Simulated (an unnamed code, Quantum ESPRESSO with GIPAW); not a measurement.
# GIPAW on a substituted cell, Sn2Sr2Na2O7

Wanted: shieldings and quadrupolar couplings for each kind of site. The system is Sn2Sr2Na2O7, made from Sr2SnO4: 2 Sr replaced by Na, one O taken out.

## 1. Relaxation by DFT

NMR parameters follow bond lengths and angles closely, so the start is relaxed by DFT first. Cell and atoms are free.

This step: DFT, PBE, plane-wave PAW, default files, scalar-relativistic, relaxation (unnamed code).

Contents of input.yaml:

```yaml
crystal:
  lattice:
    - [2.861979, -6.283568, 0.0]
    - [2.861979, 6.283568, 0.0]
    - [0.0, 0.0, 5.813738]
  atoms:
    - { symbol: Sn, position: [0.006854, 0.003008, 0.996315] }
    - { symbol: Sn, position: [0.511687, 0.517988, 0.500703] }
    - { symbol: Sr, position: [0.647895, 0.351577, 0.017359] }
    - { symbol: Sr, position: [0.859144, 0.156894, 0.509296] }
    - { symbol: Na, position: [0.346354, 0.641748, 0.981971] }
    - { symbol: Na, position: [0.146783, 0.847443, 0.499124] }
    - { symbol: O, position: [0.730252, 0.763607, 0.256595] }
    - { symbol: O, position: [0.761683, 0.732121, 0.750028] }
    - { symbol: O, position: [0.269428, 0.240963, 0.753547] }
    - { symbol: O, position: [0.156532, 0.833327, 0.049882] }
    - { symbol: O, position: [0.849507, 0.171051, 0.948267] }
    - { symbol: O, position: [0.344375, 0.667294, 0.553674] }
    - { symbol: O, position: [0.671818, 0.338691, 0.452757] }
  symmetry: { detect: false }
kpoints:
  mp_grid: { grid: [2, 2, 2] }
scf:
  occupations: { method: fermi_dirac, width: 0.05 }
hamiltonian:
  xc: pbe
output:
  forces: true
  stress: true
relax:
  f_tol: 0.03
  max_steps: 100
  escape_saddle: false
  cell: { stress_tol: 0.3, fix: [] }
```

Run with:

```
$ dft run input.yaml --threads 4 --pin off --max-ram 8192MiB --backend cpu --events-out ev --progress --plain --runs-dir out
```

Numbers of over 12 decimals in the logs are rounded to 6 here.

What it wrote:

```text
Engine: dft, x86_64-unknown-linux-gnu
Pseudopotentials: kind: paw
Pseudopotential: Sn, paw, valence charge 14, recommended cutoff 420 eV (normal), Sn.paw
Pseudopotential: Sr, paw, valence charge 10, recommended cutoff 420 eV (normal), Sr.paw
Pseudopotential: Na, paw, valence charge 9, recommended cutoff 420 eV (normal), Na.paw
Pseudopotential: O, paw, valence charge 6, recommended cutoff 420 eV (normal), O.paw
Functional definition: PBE
  parameter kappa = 0.804
  parameter beta = 0.066725
  exchange = pbe_x(kappa = kappa, mu = beta*pi^2/3)
  correlation = pbe_c(beta = beta)
Crystal: 13 atoms, lattice volume = 209.102 Å³
Basis set: ecut = 420 eV, 4075 PW (Γ), exchange–correlation on 96×96×80 points (8 copies of the dense FFT grid, shifted against one another)
Bands: 67, of which v1, the nominal top of the filled ones, is band 54 counted from 1 (53 counted from 0)
Symmetry: 1 space group operations
k-points: 8
Non-local potential: Sn, projectors of the file, l = 0: 2, l = 1: 2, l = 2: 2, l = 3: 2
Non-local potential: Sr, projectors of the file, l = 0: 3, l = 1: 2, l = 2: 2
Non-local potential: Na, projectors of the file, l = 0: 3, l = 1: 2, l = 2: 1
Non-local potential: O, projectors of the file, l = 0: 2, l = 1: 2, l = 2: 1
PAW form: soft (Blöchl's): semilocal exchange-correlation on the pseudo side does not see the compensation charge
PAW one-centre angular grid: Sn, 590 points (default); XC on 64 Gauss nodes
PAW one-centre angular grid: Sr, 110 points (default); XC on 64 Gauss nodes
PAW one-centre angular grid: Na, 110 points (default); XC on 64 Gauss nodes
PAW one-centre angular grid: O, 110 points (default); XC on 64 Gauss nodes
Initial density: superposition of atomic densities (neutral atoms: chi_scale 0, normalization atom), corrected by the library's trained network
Initial wavefunctions: pseudopotential atomic-orbital guess
Functional: x = pbe(κ = 0.804, μ = 0.219515), c = pbe(β = 0.066725)
SCF iter   1: F=—  HF=-26087.414112 eV  |F-HF|=—  |Δ(HF+E_count)|=         —  Δρ=6.60e-3  dr2=1.68e-1  ethr=1.77e-3  ⟨swp⟩=8.4  Hψ=2778  notcnv=0  defer=15
preconditioner: auto → Resta (q_TF=auto, 2.444 Å⁻¹)  ε∞=3.1  [insulator: Δε(μ)=0.467 eV  Ē_g=17.708 eV  σ=0.050 eV  W_gap=0.98  n_scr=50 (ndim 8)  ℏωp=25.7 eV  f_vac=0.070  D(μ)=0.14/eV (n_scr^D=0)  ε∞_Penn≈3.1]
SCF iter   2: F=—  HF=-26087.386514 eV  |F-HF|=—  |Δ(HF+E_count)|=   2.76e-2  Δρ=4.33e-3  dr2=4.41e-2  ethr=1.56e-4  ⟨swp⟩=3.0  Hψ=778  notcnv=0  defer=36
SCF iter   3: F=—  HF=-26087.381634 eV  |F-HF|=—  |Δ(HF+E_count)|=   4.88e-3  Δρ=3.12e-3  dr2=2.73e-2  ethr=4.08e-5  ⟨swp⟩=2.0  Hψ=777  notcnv=0  defer=36
SCF iter   4: F=—  HF=-26087.378600 eV  |F-HF|=—  |Δ(HF+E_count)|=   3.03e-3  Δρ=1.41e-3  dr2=4.64e-3  ethr=2.52e-5  ⟨swp⟩=2.0  Hψ=706  notcnv=0  defer=36
SCF iter   5: F=—  HF=-26087.378192 eV  |F-HF|=—  |Δ(HF+E_count)|=   4.09e-4  Δρ=4.72e-4  dr2=4.35e-4  ethr=4.30e-6  ⟨swp⟩=2.0  Hψ=661  notcnv=0  defer=36
SCF iter   6: F=—  HF=-26087.378405 eV  |F-HF|=—  |Δ(HF+E_count)|=   2.14e-4  Δρ=3.32e-4  dr2=2.25e-4  ethr=4.03e-7  ⟨swp⟩=2.0  Hψ=672  notcnv=0  defer=36
SCF iter   7: F=—  HF=-26087.378401 eV  |F-HF|=—  |Δ(HF+E_count)|=   4.13e-6  Δρ=9.94e-5  dr2=1.72e-5  ethr=2.08e-7  ⟨swp⟩=2.0  Hψ=660  notcnv=0  defer=36
SCF iter   8: F=—  HF=-26087.378436 eV  |F-HF|=—  |Δ(HF+E_count)|=   3.51e-5  Δρ=3.62e-5  dr2=2.47e-6  ethr=1.59e-8  ⟨swp⟩=2.0  Hψ=969  notcnv=0  defer=36
SCF iter   9: F=—  HF=-26087.378438 eV  |F-HF|=—  |Δ(HF+E_count)|=   2.34e-6  Δρ=2.19e-5  dr2=8.59e-7  ethr=2.29e-9  ⟨swp⟩=2.0  Hψ=771  notcnv=0  defer=36
SCF iter  10: F=—  HF=-26087.378439 eV  |F-HF|=—  |Δ(HF+E_count)|=   3.19e-7  Δρ=7.43e-6  dr2=1.18e-7  ethr=7.95e-10  ⟨swp⟩=2.0  Hψ=732  notcnv=0  defer=36
SCF iter  11: F=—  HF=-26087.378439 eV  |F-HF|=—  |Δ(HF+E_count)|=   8.74e-8  Δρ=6.82e-6  dr2=1.03e-7  ethr=9.26e-11  ⟨swp⟩=5.0  Hψ=1774  notcnv=0
[...]
relax step  16: F+E_penalty+E_count = -26089.26398477 eV  Δ(F+E_penalty+E_count) = -1.315e-3 eV  max|allowed force component| = 1.887e-2 eV/Å  Δτ_max = 0.0161 Å  P = +0.069 GPa  Ω = 210.396 Å³  energy of the carried Pulay correction = -3.665e-3 eV  (7 SCF iters, dr2 threshold 3.06e-7 eV, accepted)
relax step  18: F+E_penalty+E_count = -26089.28722368 eV  Δ(F+E_penalty+E_count) = -2.320e-3 eV  max|allowed force component| = 2.920e-2 eV/Å  Δτ_max = 0.0274 Å  P = +0.026 GPa  Ω = 210.803 Å³  energy of the carried Pulay correction = -1.295e-3 eV  (7 SCF iters, dr2 threshold 7.86e-7 eV, accepted)
relax step  19: F+E_penalty+E_count = -26089.28972339 eV  Δ(F+E_penalty+E_count) = -2.500e-3 eV  max|allowed force component| = 2.880e-2 eV/Å  Δτ_max = 0.0000 Å  P = +0.032 GPa  Ω = 210.803 Å³  stress off target by 1.32e-1 GPa  SCF on the basis re-selected at this cell (its energy is not comparable with the rows above)  (6 SCF iters)
basis re-selected at this cell: Δ(F+E_penalty+E_count) = -2.500e-3 eV, ΔP = +0.006 GPa vs the last step (what re-selecting the basis moved, of the pressure what is left beyond the Pulay correction that the steps carried, after the strain that the cell walked since its last selection, with what the two solves' SCF thresholds leave and, on support functions, any second-order correction that the steps lacked; it is no m [...]
SCF converged after 6 iterations
Free energy (F): -26089.289723 eV
Harris-Foulkes:  -26089.289723 eV  (|F-HF|=1.78e-9)
Internal energy: -26089.289723 eV  (E = F + TS)
E sigma→0 (E₀):  -26089.289723 eV
Entropy (-TS):   -0.000000 eV (-0.000 meV/atom)
Fermi energy:    6.876936 eV
--- Per-component energies (eV) ---
  E_band       = -829.147117
  E_kinetic    = 2337.019990
  E_local      = -8735.237510  (includes V_loc(G=0)·N_el)
  E_nonlocal   = 911.252112
  E_hartree    = 3541.584016
  E_xc         = -1705.702745
  E_vxc        = -1276.246980  (∫ρ·V_xc dr)
  E_paw        = -15312.487589  (= ΣΔE_a)
  E_vpaw       = -1149.120039  (= ΣTr[D̂ρ^β])
  E_aug_tail   = 0.016826  (compensation charges beyond the density's cutoff)
  E_ewald      = -7125.734824
  E_smearing   = -0.000000  (= −TS)
  E_closure    = -0.000000  (closes the sum)
  Σ components = -26089.289723   (vs F -26089.289723, Δ=0.00e0)
--- Forces (eV/Å), atoms counted from 1 ---
  atom   1  Sn    -0.02879606     0.00183691     0.01056418
  atom   2  Sn     0.01589183    -0.00570477    -0.00477168
  atom   3  Sr     0.00034160    -0.01083141     0.00381416
  atom   4  Sr    -0.00284170     0.01160328    -0.01280959
  atom   5  Na    -0.00695035     0.00157039     0.00071036
  atom   6  Na     0.01834630    -0.00948764    -0.00272740
  atom   7  O     -0.00174311     0.00566635    -0.00372646
  atom   8  O     -0.00571764    -0.00427523     0.00820520
  atom   9  O      0.00564980     0.00178027    -0.00549655
  atom  10  O     -0.00510756     0.01174658    -0.00864716
  atom  11  O      0.00056393    -0.00210091    -0.00647528
  atom  12  O      0.00221279    -0.00659495     0.01018998
  atom  13  O      0.00814899     0.00479842     0.01116016
  max |Σ_I F_I| component: 1.01e-5 eV/Å
--- Stress (GPa, compression-positive) ---
        0.129142      -0.014226      -0.014755
       -0.014226      -0.009758      -0.001726
       -0.014755      -0.001726      -0.023332
  P = ⅓ Tr σ = 0.0320 GPa (0.320 kbar)
--- Relaxed structure (17 steps of the walk, 16 accepted, 2 SCFs on fresh bases) ---
  F+E_penalty+E_count = -26089.28972339 eV   max|allowed force component| = 2.880e-2 eV/Å   (the final SCF, on the basis selected at the relaxed cell)
  cell:  # Å, volume = 210.8031 Å³
    - [3.049810, -6.237476, 0.024850]
    - [2.999839, 6.214716, 0.090044]
    - [0.116696, 0.030159, 5.599151]
  atoms:
    - { symbol: Sn, position: [-0.031071, -0.037700, 0.982910] }
    - { symbol: Sn, position: [0.532671, 0.534401, 0.513330] }
    - { symbol: Sr, position: [0.595066, 0.280374, 0.014085] }
    - { symbol: Sr, position: [0.912361, 0.227865, 0.511533] }
    - { symbol: Na, position: [0.297376, 0.607700, 1.036172] }
    - { symbol: Na, position: [0.217507, 0.888043, 0.499309] }
    - { symbol: O, position: [0.658079, 0.647956, 0.154809] }
    - { symbol: O, position: [0.844063, 0.834747, 0.649510] }
    - { symbol: O, position: [0.275910, 0.288715, 0.788470] }
    - { symbol: O, position: [0.192094, 0.889247, 0.082374] }
    - { symbol: O, position: [0.879015, 0.179716, 1.068638] }
    - { symbol: O, position: [0.310974, 0.623827, 0.466301] }
    - { symbol: O, position: [0.618267, 0.300820, 0.502077] }
```

Elapsed: 24 s, on 4 threads of Intel Xeon Platinum 8488C (Sapphire Rapids), shared host; peak memory 0.76 GiB.

Relaxation path:

```tsv
step	energy less that of the first step (eV)	largest force component (eV/Å)	pressure (GPa)	volume (Å³)
1	0.0000	2.4540	-0.62	209.10
2	-0.9141	1.0719	-0.73	212.48
3	-1.2666	0.4534	0.32	208.56
4	-1.4497	0.3019	0.14	209.30
5	-1.4867	0.2202	-0.23	211.98
6	-1.5639	0.2018	-0.10	212.13
7	-1.6225	0.1131	0.27	211.88
8	-1.6573	0.1229	-0.22	213.25
9	-1.7267	0.1051	-0.35	214.21
10	-1.6807	0.8630	0.29	213.77
11	-1.7692	0.0973	-0.08	213.40
12	-1.8054	0.1080	-0.11	213.12
13	-1.8429	0.2271	-0.29	212.27
14	-1.8630	0.1513	0.27	209.36
15	-1.8842	0.0700	-0.01	210.27
16	-1.8855	0.0189	0.07	210.40
17*	-1.9065	0.0188	0.21	210.40
18	-1.9088	0.0292	0.03	210.80
19*	-1.9113	0.0288	0.03	210.80
```

Relaxation steps marked * repeat the geometry before them on a plane-wave basis chosen anew for their cell, so energy and pressure can jump there. Relaxation step 10 was tried and not accepted.

```tsv
cell as run	before	after	change
a (Å)	6.905	6.943	+0.6 %
b (Å)	6.905	6.901	-0.0 %
c (Å)	5.814	5.600	-3.7 %
α (°)	90.00	88.46	-1.7 %
β (°)	90.00	89.55	-0.5 %
γ (°)	131.02	128.17	-2.2 %
volume (Å³/atom)	16.08	16.22	+0.8 %
```

The atoms that moved most (Å, as changes of fractional coordinates times the final cell):

```tsv
atom	dx	dy	dz	length
O7	-0.579	-0.272	-0.582	0.865
O8	0.547	0.121	-0.552	0.786
O11	0.130	-0.127	0.675	0.699
O12	-0.242	-0.064	-0.494	0.554
Na5	-0.245	0.096	0.299	0.398
O13	-0.271	0.100	0.271	0.397
Sr3	-0.375	-0.113	-0.026	0.393
Sr4	0.375	0.109	0.020	0.392
```

The relaxed structure:

```
Sn Sr Na O
1.0
     3.04981   -6.23748    0.02485
     2.99984    6.21472    0.09004
     0.11670    0.03016    5.59915
Sn Sr Na O
2 2 2 7
Cartesian
  -0.0932 -0.0108 5.4993
  3.2876 0.0141 2.9356
  2.6576 -1.9688 0.1189
  3.5258 -4.2593 2.9073
  2.8509 1.9531 5.8638
  3.3856 4.1773 2.8811
  3.9688 -0.0732 0.9415
  5.1541 -0.0575 3.7328
  1.7996 0.0971 4.4476
  3.2631 4.3307 0.5461
  3.3447 -4.3337 6.0215
  2.8742 1.9513 2.6748
  2.8466 -1.9718 2.8537
```

## 2. Electric field gradients

Nuclei with spin above ½ feel the field gradient, which sets the width and offset of their lines. It is a ground-state property, so one SCF run gives it.

This step: DFT, PBE, plane waves, default PAW files, scalar-relativistic, field gradients, on the relaxed atoms.

Contents of input.yaml:

```yaml
crystal:
  lattice:
    - [3.04980974, -6.23747643, 0.02485049]
    - [2.99983856, 6.21471604, 0.09004362]
    - [0.11669623, 0.03015928, 5.5991508]
  atoms:
    - { symbol: Sn, position: [-0.03107081, -0.03770003, 0.98290999] }
    - { symbol: Sn, position: [0.53267143, 0.53440075, 0.51333009] }
[... 5 atom lines left out ...]
    - { symbol: O, position: [0.84406308, 0.83474734, 0.64951003] }
    - { symbol: O, position: [0.27591049, 0.28871474, 0.78846999] }
    - { symbol: O, position: [0.19209365, 0.88924686, 0.08237421] }
    - { symbol: O, position: [0.87901492, 0.17971627, 1.06863788] }
    - { symbol: O, position: [0.31097358, 0.62382719, 0.46630087] }
    - { symbol: O, position: [0.61826657, 0.3008205, 0.5020772] }
  symmetry: { detect: false }
kpoints:
  mp_grid: { grid: [3, 3, 3] }
scf:
  occupations: { method: fixed }
hamiltonian:
  xc: pbe
  pseudopotentials: { kind: paw, frozen_core: stored }
output:
  forces: true
  stress: true
  efg: { quadrupole_moments_barn: { Sr: 0.305, Na: 0.104, O: -0.02558 } }
```

Run with:

```
$ dft run input.yaml --threads 2 --pin off --max-ram 5120MiB --backend cpu --events-out ev --progress --plain --runs-dir out
```

What it wrote:

```text
[... set-up, SCF cycles and energies left out ...]
--- PAW observables at the nuclei: V_zz in 10²¹ V/m², potentials from the cell's mean, atoms counted from 1 ---
  atom   1  Sn V_zz =   -12.886119   η = 0.1965   by run symmetry: not_imposed
            electrostatic potential = -8169.826045 V   contact ρ = none
  atom   2  Sn V_zz =   -13.431596   η = 0.5119   by run symmetry: not_imposed
            electrostatic potential = -8169.866531 V   contact ρ = none
  atom   3  Sr V_zz =    +7.306931   η = 0.6276   by run symmetry: not_imposed   C_q = +53.8876 MHz
            electrostatic potential = -5508.888405 V   contact ρ = none
  atom   4  Sr V_zz =    +6.807397   η = 0.6172   by run symmetry: not_imposed   C_q = +50.2036 MHz
            electrostatic potential = -5508.785583 V   contact ρ = none
  atom   5  Na V_zz =    +1.159844   η = 0.5703   by run symmetry: not_imposed   C_q = +2.9167 MHz
            electrostatic potential = -980.496673 V   contact ρ = none
  atom   6  Na V_zz =    -0.681180   η = 0.5295   by run symmetry: not_imposed   C_q = -1.7130 MHz
            electrostatic potential = -980.467686 V   contact ρ = none
  atom   7  O  V_zz =   +10.308230   η = 0.5368   by run symmetry: not_imposed   C_q = -6.3759 MHz
            electrostatic potential = -623.001006 V   contact ρ = none
  atom   8  O  V_zz =    +8.480891   η = 0.4292   by run symmetry: not_imposed   C_q = -5.2456 MHz
            electrostatic potential = -622.275558 V   contact ρ = none
  atom   9  O  V_zz =   +10.735819   η = 0.3827   by run symmetry: not_imposed   C_q = -6.6403 MHz
            electrostatic potential = -623.306677 V   contact ρ = none
  atom  10  O  V_zz =    +9.852793   η = 0.4910   by run symmetry: not_imposed   C_q = -6.0942 MHz
            electrostatic potential = -623.169783 V   contact ρ = none
  atom  11  O  V_zz =    +8.822706   η = 0.4725   by run symmetry: not_imposed   C_q = -5.4570 MHz
            electrostatic potential = -622.906972 V   contact ρ = none
  atom  12  O  V_zz =    +9.555912   η = 0.4971   by run symmetry: not_imposed   C_q = -5.9105 MHz
            electrostatic potential = -623.420655 V   contact ρ = none
  atom  13  O  V_zz =    +7.762094   η = 0.5180   by run symmetry: not_imposed   C_q = -4.8010 MHz
            electrostatic potential = -623.076820 V   contact ρ = none
```

Elapsed: 13 s, on 2 threads of Intel Xeon at 2.30GHz, shared host; peak memory 0.55 GiB.

The largest coupling is 53.9 MHz, on Sr3 (Sr[6]).

## 3. The SCF step for GIPAW

The magnetic response is built on the occupied wave functions of its own program, converged tightly since errors pass straight into the currents.

A patched development version of Quantum ESPRESSO. The PAW files were made with ld1.x from the pslibrary 1.0.0 recipes, with GIPAW reconstruction switched on.

Contents of scf.in:

```
&control
  calculation = 'scf'
  prefix = 'x'
  outdir = './tmp/'
  pseudo_dir = './'
/
&system
  ibrav = 0
  nat = 13
  ntyp = 4
  ecutwfc = 70
  ecutrho = 420
  nbnd = 54
  nosym = .true.
/
&electrons
  conv_thr = 1.0d-09
  mixing_beta = 0.7
  electron_maxstep = 100
/
ATOMIC_SPECIES
  Sn 118.710 Sn.pbe-dn-kjpaw_psl.1.0.0-gipaw.UPF
  Sr 87.620 Sr.pbe-spn-kjpaw_psl.1.0.0-gipaw.UPF
  Na 22.990 Na.pbe-spn-kjpaw_psl.1.0.0-gipaw.UPF
  O 15.999 O.pbe-n-kjpaw_psl.1.0.0-gipaw.UPF
CELL_PARAMETERS angstrom
  3.04980974 -6.23747643 0.02485049
  2.99983856 6.21471604 0.09004362
  0.11669623 0.03015928 5.59915080
ATOMIC_POSITIONS crystal
  Sn -0.03107081 -0.03770003 0.98290999
  Sn 0.53267143 0.53440075 0.51333009
  Sr 0.59506595 0.28037382 0.01408531
  Sr 0.91236109 0.22786534 0.51153260
  Na 0.29737600 0.60770007 1.03617180
  Na 0.21750668 0.88804310 0.49930856
  O 0.65807937 0.64795606 0.15480947
  O 0.84406308 0.83474734 0.64951003
  O 0.27591049 0.28871474 0.78846999
  O 0.19209365 0.88924686 0.08237421
  O 0.87901492 0.17971627 1.06863788
  O 0.31097358 0.62382719 0.46630087
  O 0.61826657 0.30082050 0.50207720
K_POINTS automatic
  2 2 2 1 1 1
```

Run with:

```
$ mpirun -np 4 pw.x -nk 2 -in scf.in > scf.out
```

What it wrote:

```text
bravais-lattice index     =            0
     lattice parameter (alat)  =      13.1208  a.u.
     unit-cell volume          =    1422.5699 (a.u.)^3
     number of atoms/cell      =           13
     number of atomic types    =            4
     number of electrons       =       108.00
     number of Kohn-Sham states=           54
     kinetic-energy cutoff     =      70.0000  Ry
     charge density cutoff     =     420.0000  Ry
     scf convergence threshold =      1.0E-09
     mixing beta               =       0.7000
     number of iterations used =            8  plain     mixing
     Exchange-correlation= SLA-PW-PBX-PBC
                           (   1   4   3   4   0   0   0)
[...]
Sn               14.00   118.71000     Sn( 1.00)
     Sr               10.00    87.62000     Sr( 1.00)
     Na                9.00    22.99000     Na( 1.00)
     O                 6.00    15.99900     O ( 1.00)

     No symmetry found
[...]
number of k points=     4
[...]
Dense  grid:   206819 G-vectors     FFT dimensions: (  90,  90,  72)

     Smooth grid:   112569 G-vectors     FFT dimensions: (  72,  72,  60)

     Check: negative core charge=   -0.000001

     Initial potential from superposition of free atoms

     starting charge     107.9695, renormalised to     108.0000
     Starting wfcs are   72 randomized atomic wfcs

     Self-consistent Calculation

     iteration #  1     ecut=    70.00 Ry     beta= 0.70
     Davidson diagonalization with overlap
     ethr =  1.00E-02,  avg # of iterations =  1.0

     total energy              =   -1912.74402598 Ry
     estimated scf accuracy    <       4.69981441 Ry

     iteration #  2     ecut=    70.00 Ry     beta= 0.70
     Davidson diagonalization with overlap
     ethr =  4.35E-03,  avg # of iterations =  5.2

     total energy              =   -1914.44011176 Ry
     estimated scf accuracy    <       7.49505073 Ry

     iteration #  3     ecut=    70.00 Ry     beta= 0.70
     Davidson diagonalization with overlap
     ethr =  4.35E-03,  avg # of iterations =  2.8

     total energy              =   -1913.68172789 Ry
     estimated scf accuracy    <       1.99163256 Ry

     iteration #  4     ecut=    70.00 Ry     beta= 0.70
     Davidson diagonalization with overlap
     ethr =  1.84E-03,  avg # of iterations =  6.8

     total energy              =   -1916.02023034 Ry
     estimated scf accuracy    <       3.77471075 Ry

     iteration #  5     ecut=    70.00 Ry     beta= 0.70
     Davidson diagonalization with overlap
     ethr =  1.84E-03,  avg # of iterations =  1.0

     total energy              =   -1916.03267973 Ry
     estimated scf accuracy    <       2.62537296 Ry

     iteration #  6     ecut=    70.00 Ry     beta= 0.70
     Davidson diagonalization with overlap
     ethr =  1.84E-03,  avg # of iterations =  1.0

     total energy              =   -1915.27962956 Ry
     estimated scf accuracy    <       2.47628783 Ry

[...]
total energy              =   -1915.57066408 Ry
[...]
iteration # 43     ecut=    70.00 Ry     beta= 0.70
     Davidson diagonalization with overlap
     ethr =  1.48E-12,  avg # of iterations = 12.8

     total energy              =   -1915.57066409 Ry
     estimated scf accuracy    <       0.00000001 Ry

     iteration # 44     ecut=    70.00 Ry     beta= 0.70
     Davidson diagonalization with overlap
     ethr =  1.48E-12,  avg # of iterations =  5.2

     total energy              =   -1915.57066409 Ry
     estimated scf accuracy    <          1.2E-09 Ry

     iteration # 45     ecut=    70.00 Ry     beta= 0.70
     Davidson diagonalization with overlap
     ethr =  1.10E-12,  avg # of iterations =  3.2

     End of self-consistent calculation
     [one-electron energies left out]

!    total energy              =   -1915.57066409 Ry
     total all-electron energy =    -39131.709888 Ry
     estimated scf accuracy    <          3.4E-10 Ry

     The total energy is the sum of the following terms:
     one-electron contribution =    -403.18434231 Ry
     hartree contribution      =     269.53817760 Ry
     xc contribution           =    -215.52398618 Ry
     ewald contribution        =    -523.73184915 Ry
     one-center paw contrib.   =   -1042.66866405 Ry

     convergence has been achieved in  45 iterations
[...]
JOB DONE.
```

Hardware: 4 MPI ranks.

(Continued in part 2 of 2.)

[Banner, clock, file and message-heading lines were taken out of the pw.x and gipaw.x logs.]

[Logs are printed without paths, hosts, clocks, repeated set-up lines and the standing remarks that a program may print on its own settings, such as how far it seeks lower states.]

[Hosts, paths, dates, database ids (printed as entryN), source tags and the programs' standing remarks are cut or masked in the printed files.]

[Where a shifted k mesh is named, it is that of the shielding runs; field gradients and relaxations by the unnamed code can have run on the unshifted mesh.]

[This study's Quantum ESPRESSO runs used a patched development version (8.0dev).]
